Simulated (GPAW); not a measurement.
**Trilayer T-SnS2: surface electronic structure**

Wanted: the bands by layer, the work function or ionisation potential, and valence spectra of trilayer T-SnS2. Spin–orbit coupling is left out of the bands unless a step names it.

Calculated with GPAW 26.7.0; DFT, PBEsol, PAW datasets of GPAW, plane waves, scalar-relativistic.

**1. Set-up**

The cell holds 9 atoms: 6 S and 3 Sn. Cell: a = 3.639 Å, b = 3.639 Å, c = 29.670 Å, α = 90.0°, β = 90.0°, γ = 120.0°. It derives from SnS2. How the cell was made: sheets cut from a layered crystal; 3 sheets. Regions: L1, 1 atom (1 S); L2, 1 atom (1 Sn); L3, 1 atom (1 S); mid, 1 atom (1 Sn); rest, 5 atoms (4 S and 1 Sn). Vacuum lies along c.

Structure file:

```cif
data_structure
_symmetry_space_group_name_H-M 'P 1'
_symmetry_Int_Tables_number 1
_cell_length_a 3.6390
_cell_length_b 3.6390
_cell_length_c 29.6700
_cell_angle_alpha 90.000
_cell_angle_beta 90.000
_cell_angle_gamma 120.000
_cell_volume 340.26
loop_
_atom_site_label
_atom_site_type_symbol
_atom_site_fract_x
_atom_site_fract_y
_atom_site_fract_z
_atom_site_occupancy
S1 S 0.33333 0.66667 0.74722 1
Sn2 Sn 0.00000 0.00000 0.69778 1
S3 S 0.66667 0.33333 0.64833 1
S4 S 0.33333 0.66667 0.54944 1
Sn5 Sn 0.00000 0.00000 0.50000 1
S6 S 0.66667 0.33333 0.45056 1
S7 S 0.33333 0.66667 0.35167 1
Sn8 Sn 0.00000 0.00000 0.30222 1
S9 S 0.66667 0.33333 0.25278 1
```

**2. Relaxing the atoms**

The cut or typed positions aren't at rest, and spectra shift with geometry, so the relaxation comes first.

Input file run.py:

```python
import json
import numpy as np
from ase import Atoms
from ase.parallel import paropen
from gpaw import GPAW, PW, FermiDirac, Mixer, MixerDif, setup_paths
from ase.constraints import FixAtoms
from ase.optimize import BFGS

setup_paths.insert(0, '.')
atoms = Atoms(['S', 'Sn', 'S', 'S', 'Sn', 'S', 'S', 'Sn', 'S'],
              cell=[[3.639, 0.0, 0.0], [-1.8195, 3.151466, 0.0], [0.0, 0.0, 29.67]],
              scaled_positions=[[0.333333, 0.666667, 0.747219], [0.0, 0.0, 0.697776], [0.666667, 0.333333, 0.648332], [0.333333, 0.666667, 0.549444], [0.0, 0.0, 0.5], [0.666667, 0.333333, 0.450556], [0.333333, 0.666667, 0.351668], [0.0, 0.0, 0.302224], [0.666667, 0.333333, 0.252781]],
              pbc=(True, True, True))
params = dict(mode=PW(420),
              xc='PBEsol',
              kpts={'size': (6, 6, 1), 'gamma': True},
              occupations=FermiDirac(0.02),
              nbands=-9,
              maxiter=200,
              txt='gs.txt',
              mixer=Mixer(0.05, 8, 80))
atoms.calc = calc = GPAW(**params)
opt = BFGS(atoms, trajectory='relax.traj', logfile='relax.log')
done = opt.run(fmax=0.03, steps=45)
atoms.get_potential_energy()
ef = calc.get_fermi_level()
nk, ns = len(calc.get_ibz_k_points()), calc.get_number_of_spins()
out = dict(free=atoms.get_potential_energy(force_consistent=True), ef=ef, nel=calc.get_number_of_electrons(), cell=atoms.cell[:], frac=atoms.get_scaled_positions(wrap=False),
           eig=[[calc.get_eigenvalues(k, s) for k in range(nk)] for s in range(ns)], forces=atoms.get_forces(apply_constraint=False), done=bool(done))
out['v'] = calc.get_electrostatic_potential().mean(axis=(0, 1))
with paropen('out.json', 'w') as f:
    json.dump(out, f, default=lambda a: a.tolist())
```

Command:

```sh
gpaw-setup -f PBEsol S > setup.log
gpaw-setup -f PBEsol Sn > setup.log
OMP_NUM_THREADS=1 mpirun -n 4 gpaw python run.py > run.log
```

Numbers of over 12 decimals in the logs are rounded to 6 here.

Output:

```text
__  _  _
 | _ |_)|_||  |
 |__||  | ||/\| - 26.7.0

units:  Angstrom and eV
cores:  4
OpenMP: True

Versions:

Paths:

Git-hashes:

OMP_NUM_THREADS: 1

Environment variables:
  GPAW_CPUPY:          False
  GPAW_DEBUG:          False
  GPAW_MPI_BACKEND:    cgpaw
  GPAW_MPI_OPTIONS:    None
  GPAW_NO_C_EXTENSION: False
  GPAW_NO_GPU_MPI:     False
  GPAW_TRACE:          False
  GPAW_USE_GPUS:       False

Input parameters:
  mode=PW(ecut=420.0),
  kpts=MonkhorstPack(size=(6, 6, 1), gamma=True),
  maxiter=200,
  mixer=Pulay(name='pulay', nmaxold=8, beta=0.05, weight=80, sigma=0.015, g_ss=None),
  nbands=-9,
  occupations=Occupations(name='fermi-dirac', width=0.02, fixmagmom=False),
  xc=XC(name='PBEsol')

Diagonalizing LCAO Hamiltonian
Converting LCAO to pw mode

         S

       Sn
            S

         S

       Sn
            S

         S

       Sn

            S

Atoms  # Å, Bohr magnetons
|   | symbol |         x |        y |         z |    initial magnetic moments |
|---|--------|-----------|----------|-----------|-----------------------------|
| 0 |      S | -0.000002 | 2.100978 | 22.169988 | ( 0.0000,  0.0000,  0.0000) |
| 1 |     Sn |  0.000000 | 0.000000 | 20.703014 | ( 0.0000,  0.0000,  0.0000) |
| 2 |      S |  1.819502 | 1.050488 | 19.236010 | ( 0.0000,  0.0000,  0.0000) |
| 3 |      S | -0.000002 | 2.100978 | 16.302003 | ( 0.0000,  0.0000,  0.0000) |
| 4 |     Sn |  0.000000 | 0.000000 | 14.835000 | ( 0.0000,  0.0000,  0.0000) |
| 5 |      S |  1.819502 | 1.050488 | 13.367997 | ( 0.0000,  0.0000,  0.0000) |
| 6 |      S | -0.000002 | 2.100978 | 10.433990 | ( 0.0000,  0.0000,  0.0000) |
| 7 |     Sn |  0.000000 | 0.000000 |  8.966986 | ( 0.0000,  0.0000,  0.0000) |
| 8 |      S |  1.819502 | 1.050488 |  7.500012 | ( 0.0000,  0.0000,  0.0000) |

Unit cell  # Å
| periodic |         x |        y |         z |   lengths |     angles |
|----------|-----------|----------|-----------|-----------|------------|
|      yes |  3.639000 | 0.000000 |  0.000000 |  3.639000 |  90.000000 |
|      yes | -1.819500 | 3.151466 |  0.000000 |  3.639000 |  90.000000 |
|      yes |  0.000000 | 0.000000 | 29.670000 | 29.670000 | 120.000003 |

Number of symmetries: 2
Symmetry operations  # r_c * U_cc + t_c -> r_c
|   | kind |            matrix            |
|---|------|------------------------------|
| 0 |  E   |  1, 0, 0,  0, 1, 0,  0, 0, 1 |
| 1 |  i   | -1, 0, 0,  0,-1, 0,  0, 0,-1 |

BZ-sampling:
  Number of BZ points: 36
  Number of IBZ points: 20

  Monkhorst-Pack size: [6, 6, 1]
  Monkhorst-Pack shift: [0.083333, 0.083333, 0.0]

K-points  # in reciprocal-cell coordinates
|     |                                coordinates |     weight |
|-----|--------------------------------------------|------------|
|   0 | (  0.00000000,   0.00000000,   0.00000000) | 0.02777778 |
|   1 | (  0.00000000,   0.16666667,   0.00000000) | 0.05555556 |
|   2 | (  0.00000000,   0.33333333,   0.00000000) | 0.05555556 |
|   3 | (  0.00000000,   0.50000000,   0.00000000) | 0.02777778 |
|   4 | (  0.16666667,  -0.33333333,   0.00000000) | 0.05555556 |
|   5 | (  0.16666667,  -0.16666667,   0.00000000) | 0.05555556 |
|   6 | (  0.16666667,   0.00000000,   0.00000000) | 0.05555556 |
|   7 | (  0.16666667,   0.16666667,   0.00000000) | 0.05555556 |
|   8 | (  0.16666667,   0.33333333,   0.00000000) | 0.05555556 |
|   9 | (  0.16666667,   0.50000000,   0.00000000) | 0.05555556 |
| ... |                                            |            |
|  19 | (  0.50000000,   0.50000000,   0.00000000) | 0.02777778 |

Plane wave coefficients: 6714
Cutoff: 420.0 eV

Spin-components: 1 (collinear spins)
Bands:           48
Projectors:      48
Spin-degeneracy: 2
Datatype:        complex128

  Storage: CPU
  Wave functions: 100_500_480 bytes (25_125_120 per core)
  Projectors: 60_719_040 bytes (15_179_760 per core)

Parallelization:
  kpt:    4
  domain: 1
  band:   1

Density:
  Valence electrons: 78.0
  Components: 1
  Grid points: [ 18  18 144]
  Charge: 0.0  # |e|

Potential:
  Grid points: [ 18  18 144]

species:
  S:
    name:    Sulfur
    Z:       16.0
    valence: 6
    core:    10
    charge:  0.0  # [|e|]
    compensation charges:
      type: gauss
      rc: 0.24  # [Å]
      lmax: 2
    cutoffs:
      filter: 1.77  # [Å]
      core: 1.66  # [Å]
    projectors
    | kind |    occ | energy [eV] | rcut [Å] |
    |------|--------|-------------|----------|
    |   3s |  2.000 |     -17.192 |    0.974 |
    |   3p |  4.000 |      -6.978 |    0.979 |
    |    s |        |      10.020 |    0.974 |
    |    p |        |      20.234 |    0.979 |
    |    d |        |       0.000 |    0.900 |

    Using partial waves for S as LCAO basis

  Sn:
    name:    Tin
    Z:       50.0
    valence: 14
    core:    36
    charge:  0.0  # [|e|]
    compensation charges:
      type: gauss
      rc: 0.38  # [Å]
      lmax: 2
    cutoffs:
      filter: 2.23  # [Å]
      core: 2.35  # [Å]
    projectors
    | kind |    occ | energy [eV] | rcut [Å] |
    |------|--------|-------------|----------|
    |   5s |  2.000 |     -10.584 |    1.201 |
    |   5p |  2.000 |      -3.711 |    1.270 |
    |   4d | 10.000 |     -25.798 |    1.185 |
    |    s |        |      16.628 |    1.201 |
    |    p |        |      23.501 |    1.270 |
    |    d |        |       1.413 |    1.185 |

    Using partial waves for Sn as LCAO basis

Reference energy: -568848.906015  # eV

eigensolver:
  PPCG
  Converge bands: occupied
  niter=2

density mixing:
  Pulay-Mixer
  Linear mixing parameters: 0.05
  Old densities: 8
  Fourier metric: weight=80, sigma=0.015

occupation numbers:
  Fermi-Dirac:
    width: 0.0200  # eV

poisson solver:
  ecut: 3360.0  # eV

xc functional:
  name: PBEsol with 2 nearest neighbor stencil

Initialization done in: 3.722 s

convergence criteria:
- Maximum [total energy] change in last 3 cyles: 0.0005 eV / valence electron
- Maximum integral of absolute [dens]ity change: 0.0001 electrons / valence electron
- Maximum integral of absolute [eigenst]ate change: 4e-08 eV^2 / valence electron
maximum number of iterations: 200

SCF iterations
|iter     |     time |      energy | eigst |  dens |
|---------|----------|-------------|-------|-------|
|iter:   1|       0s |  -44.209058 | +0.24 |       |
|iter:   2|       2s |  -44.076598 | -1.14 | -1.14 |
|iter:   3|       4s |  -43.438734 | -1.79 | -1.21 |
|iter:   4|       7s |  -43.165889 | -1.42 | -1.34 |
|iter:   5|       9s |  -43.057921 | -2.05 | -1.63 |
|iter:   6|      11s |  -43.134697 | -1.98 | -1.83 |
|iter:   7|      13s |  -43.066083 | -2.67 | -1.94 |
[...]
|   | symbol |         x |         y |         z |    initial magnetic moments |
|---|--------|-----------|-----------|-----------|-----------------------------|
| 0 |      S |  0.000000 |  2.100977 | 22.171161 | ( 0.0000,  0.0000,  0.0000) |
| 1 |     Sn |  0.000000 | -0.000000 | 20.703376 | ( 0.0000,  0.0000,  0.0000) |
| 2 |      S |  1.819499 |  1.050489 | 19.234961 | ( 0.0000,  0.0000,  0.0000) |
| 3 |      S | -0.000002 |  2.100978 | 16.303024 | ( 0.0000,  0.0000,  0.0000) |
| 4 |     Sn |  0.000000 |  0.000000 | 14.835000 | ( 0.0000,  0.0000,  0.0000) |
| 5 |      S |  1.819502 |  1.050488 | 13.366976 | ( 0.0000,  0.0000,  0.0000) |
| 6 |      S |  0.000001 |  2.100977 | 10.435039 | ( 0.0000,  0.0000,  0.0000) |
| 7 |     Sn | -0.000000 |  0.000000 |  8.966624 | ( 0.0000,  0.0000,  0.0000) |
| 8 |      S |  1.819500 |  1.050489 |  7.498839 | ( 0.0000,  0.0000,  0.0000) |

Unit cell  # Å
| periodic |         x |        y |         z |   lengths |     angles |
|----------|-----------|----------|-----------|-----------|------------|
|      yes |  3.639000 | 0.000000 |  0.000000 |  3.639000 |  90.000000 |
|      yes | -1.819500 | 3.151466 |  0.000000 |  3.639000 |  90.000000 |
|      yes |  0.000000 | 0.000000 | 29.670000 | 29.670000 | 120.000003 |

Initialization done in: 0.471 s

convergence criteria:
- Maximum [total energy] change in last 3 cyles: 0.0005 eV / valence electron
- Maximum integral of absolute [dens]ity change: 0.0001 electrons / valence electron
- Maximum integral of absolute [eigenst]ate change: 4e-08 eV^2 / valence electron
maximum number of iterations: 200

SCF iterations
|iter     |     time |      energy | eigst |  dens |
|---------|----------|-------------|-------|-------|
|iter:   1|      30s |  -43.054623c| -4.38 |       |
|iter:   2|      33s |  -43.054299c| -5.40 | -3.25 |
|iter:   3|      35s |  -43.054099c| -4.91 | -3.46 |
|iter:   4|      37s |  -43.054067c| -5.64 | -3.73 |
|iter:   5|      39s |  -43.054031c| -5.56 | -3.99 |
|iter:   6|      41s |  -43.054018c| -6.35 | -4.01c|
|iter:   7|      44s |  -43.054016c| -6.74 | -4.23c|
|iter:   8|      46s |  -43.054015c| -7.16 | -4.34c|
|iter:   9|      47s |  -43.054015c| -7.83c| -4.77c|

Converged in 9 steps
SCF loop duration: 18.437 s (2.049 s/step)
Energy contributions relative to reference atoms: (reference = -568848.906015)

Energy contributions:
  Kinetic:          63.517389
  Coulomb:         -58.044872
  Zero:              0.156091
  External:          0.000000
  Xc:              -48.682624
  Entropy:          -0.000000
  Spinorbit:         0.000000
  ----------------------------
  Free energy:     -43.054015
  Extrapolated:    -43.054015

dipole moment: (-6.061371, -10.498601, 0.000669)  # |e|*Ang

Fermi level: 0.900
Eigenvalues  # (at kpt = [0.000, 0.000, 0.000])
| band index |      eig [eV] | occ [0-2] |
|------------|---------------|-----------|
[...]
|        ... |               |           |
[...]
Gap: 1.497 eV
Transition (v -> c):
  (s=0, k=5, n=38, [0.17, -0.17, 0.00]) -> (s=0, k=3, n=39, [0.00, 0.50, 0.00])
Direct/indirect transitions are different
Direct gap: 1.715 eV
Transition at: (s=0, k=3, n=38, [0.00, 0.50, 0.00])

Forces  # eV/Ang
|        x |        y |        z |
|----------|----------|----------|
|  0.00001 | -0.00001 |  0.08102 |  # S    0
| -0.00000 |  0.00000 |  0.01999 |  # Sn   1
|  0.00000 |  0.00000 | -0.04983 |  # S    2
|  0.00001 | -0.00000 |  0.05966 |  # S    3
|  0.00000 |  0.00000 |  0.00000 |  # Sn   4
| -0.00001 |  0.00000 | -0.05966 |  # S    5
| -0.00000 | -0.00000 |  0.04983 |  # S    6
[...]
Force computation time: 0.337  # s

         S

       Sn
            S

         S

       Sn
            S

         S

       Sn

            S

Atoms  # Å, Bohr magnetons
|   | symbol |         x |         y |         z |    initial magnetic moments |
|---|--------|-----------|-----------|-----------|-----------------------------|
| 0 |      S |  0.000002 |  2.100976 | 22.179329 | ( 0.0000,  0.0000,  0.0000) |
| 1 |     Sn | -0.000000 |  0.000000 | 20.705439 | ( 0.0000,  0.0000,  0.0000) |
| 2 |      S |  1.819498 |  1.050490 | 19.229723 | ( 0.0000,  0.0000,  0.0000) |
| 3 |      S | -0.000001 |  2.100978 | 16.309141 | ( 0.0000,  0.0000,  0.0000) |
| 4 |     Sn |  0.000000 |  0.000000 | 14.835000 | ( 0.0000,  0.0000,  0.0000) |
| 5 |      S |  1.819501 |  1.050488 | 13.360859 | ( 0.0000,  0.0000,  0.0000) |
| 6 |      S |  0.000002 |  2.100976 | 10.440277 | ( 0.0000,  0.0000,  0.0000) |
| 7 |     Sn |  0.000000 | -0.000000 |  8.964561 | ( 0.0000,  0.0000,  0.0000) |
| 8 |      S |  1.819498 |  1.050490 |  7.490671 | ( 0.0000,  0.0000,  0.0000) |

Unit cell  # Å
| periodic |         x |        y |         z |   lengths |     angles |
|----------|-----------|----------|-----------|-----------|------------|
|      yes |  3.639000 | 0.000000 |  0.000000 |  3.639000 |  90.000000 |
|      yes | -1.819500 | 3.151466 |  0.000000 |  3.639000 |  90.000000 |
|      yes |  0.000000 | 0.000000 | 29.670000 | 29.670000 | 120.000003 |

Initialization done in: 0.463 s

convergence criteria:
- Maximum [total energy] change in last 3 cyles: 0.0005 eV / valence electron
- Maximum integral of absolute [dens]ity change: 0.0001 electrons / valence electron
- Maximum integral of absolute [eigenst]ate change: 4e-08 eV^2 / valence electron
maximum number of iterations: 200

SCF iterations
|iter     |     time |      energy | eigst |  dens |
|---------|----------|-------------|-------|-------|
|iter:   1|      50s |  -43.072938c| -2.93 |       |
|iter:   2|      52s |  -43.063952c| -3.95 | -2.54 |
|iter:   3|      54s |  -43.058152c| -3.45 | -2.73 |
|iter:   4|      56s |  -43.056983c| -4.06 | -2.97 |
|iter:   5|      58s |  -43.055608c| -4.02 | -3.18 |
|iter:   6|      60s |  -43.055161c| -4.84 | -3.25 |
|iter:   7|      62s |  -43.055117c| -5.06 | -3.48 |
|iter:   8|      64s |  -43.055072c| -5.52 | -3.52 |
|iter:   9|      66s |  -43.055065c| -6.34 | -3.97 |
|iter:  10|      68s |  -43.055063c| -6.56 | -4.09c|
|iter:  11|      70s |  -43.055061c| -7.02 | -4.29c|
|iter:  12|      72s |  -43.055061c| -7.58c| -4.75c|

Converged in 12 steps
SCF loop duration: 23.955 s (1.996 s/step)
Energy contributions relative to reference atoms: (reference = -568848.906015)

Energy contributions:
  Kinetic:          61.894773
  Coulomb:         -56.746694
  Zero:              0.161530
  External:          0.000000
  Xc:              -48.364670
  Entropy:          -0.000000
  Spinorbit:         0.000000
  ----------------------------
  Free energy:     -43.055061
  Extrapolated:    -43.055061

dipole moment: (-6.061640, -10.499068, 0.000349)  # |e|*Ang

Fermi level: 0.740
Eigenvalues  # (at kpt = [0.000, 0.000, 0.000])
| band index |      eig [eV] | occ [0-2] |
|------------|---------------|-----------|
[...]
|        ... |               |           |
[...]
|         40 |         2.588 |     0.000 |
|         41 |         3.025 |     0.000 |
|         42 |         3.662 |     0.000 |
|         43 |         3.697 |     0.000 |
|         44 |         3.717 |     0.000 |
|         45 |         5.250 |     0.000 |
|         46 |         5.250 |     0.000 |
|         47 |         5.350 |     0.000 |

Gap: 1.471 eV
Transition (v -> c):
  (s=0, k=6, n=38, [0.17, 0.00, 0.00]) -> (s=0, k=19, n=39, [0.50, 0.50, 0.00])
Direct/indirect transitions are different
Direct gap: 1.693 eV
Transition at: (s=0, k=19, n=38, [0.50, 0.50, 0.00])

Forces  # eV/Ang
|        x |        y |        z |
|----------|----------|----------|
[...]
|  0.00001 | -0.00000 |  0.00926 |  # Sn   1
| -0.00000 |  0.00000 |  0.02671 |  # S    2
|  0.00000 | -0.00000 | -0.01155 |  # S    3
|  0.00000 |  0.00000 |  0.00000 |  # Sn   4
| -0.00000 |  0.00000 |  0.01155 |  # S    5
|  0.00000 | -0.00000 | -0.02671 |  # S    6
| -0.00001 |  0.00000 | -0.00926 |  # Sn   7
|  0.00004 | -0.00002 | -0.00224 |  # S    8

Force computation time: 0.337  # s
```

Elapsed: 80 s, on 4 MPI ranks of Intel Xeon Platinum 8488C (Sapphire Rapids), shared host.

Step by step:

```
step  energy less that of the first step (eV)  largest force (eV/Å)
   1                                   0.0000                0.0821
   2                                  -0.0004                0.0810
   3                                  -0.0015                0.0267
```

Final coordinates:

```xyz
9
Lattice="3.6390 0.0000 0.0000 -1.8195 3.1515 0.0000 0.0000 0.0000 29.6700" Properties=species:S:1:pos:R:3
S     0.0000    2.1010   22.1793
Sn    0.0000    0.0000   20.7054
S     1.8195    1.0505   19.2297
S     0.0000    2.1010   16.3091
Sn    0.0000    0.0000   14.8350
S     1.8195    1.0505   13.3609
S     0.0000    2.1010   10.4403
Sn    0.0000    0.0000    8.9646
S     1.8195    1.0505    7.4907
```

A gap read on the k-mesh alone can miss the band edges.

This step gave:

```
free energy                                                         : -43.06 eV
Fermi energy                                                        : 0.7403 eV
gap on the k-mesh                                                   : 1.471 eV
ionisation potential, upper face                                    : 6.685 eV
upper vacuum level less the lowest empty level (Kohn–Sham affinity) : 5.214 eV
ionisation potential, lower face                                    : 6.685 eV
```

(Part 1 of 3 ends here.)

[Logs are printed without paths, hosts, clocks, repeated set-up lines and the standing remarks that a program may print on its own settings, such as how far it seeks lower states.]

[Hosts, paths, dates, database ids (printed as entryN), source tags and the programs' standing remarks are cut or masked in the printed files.]

[Maps of the electrostatic potential energy from the unnamed code leave out the sawtooth potential of an applied field or a dipole correction, so their vacuum need not be flat; work functions include it.]
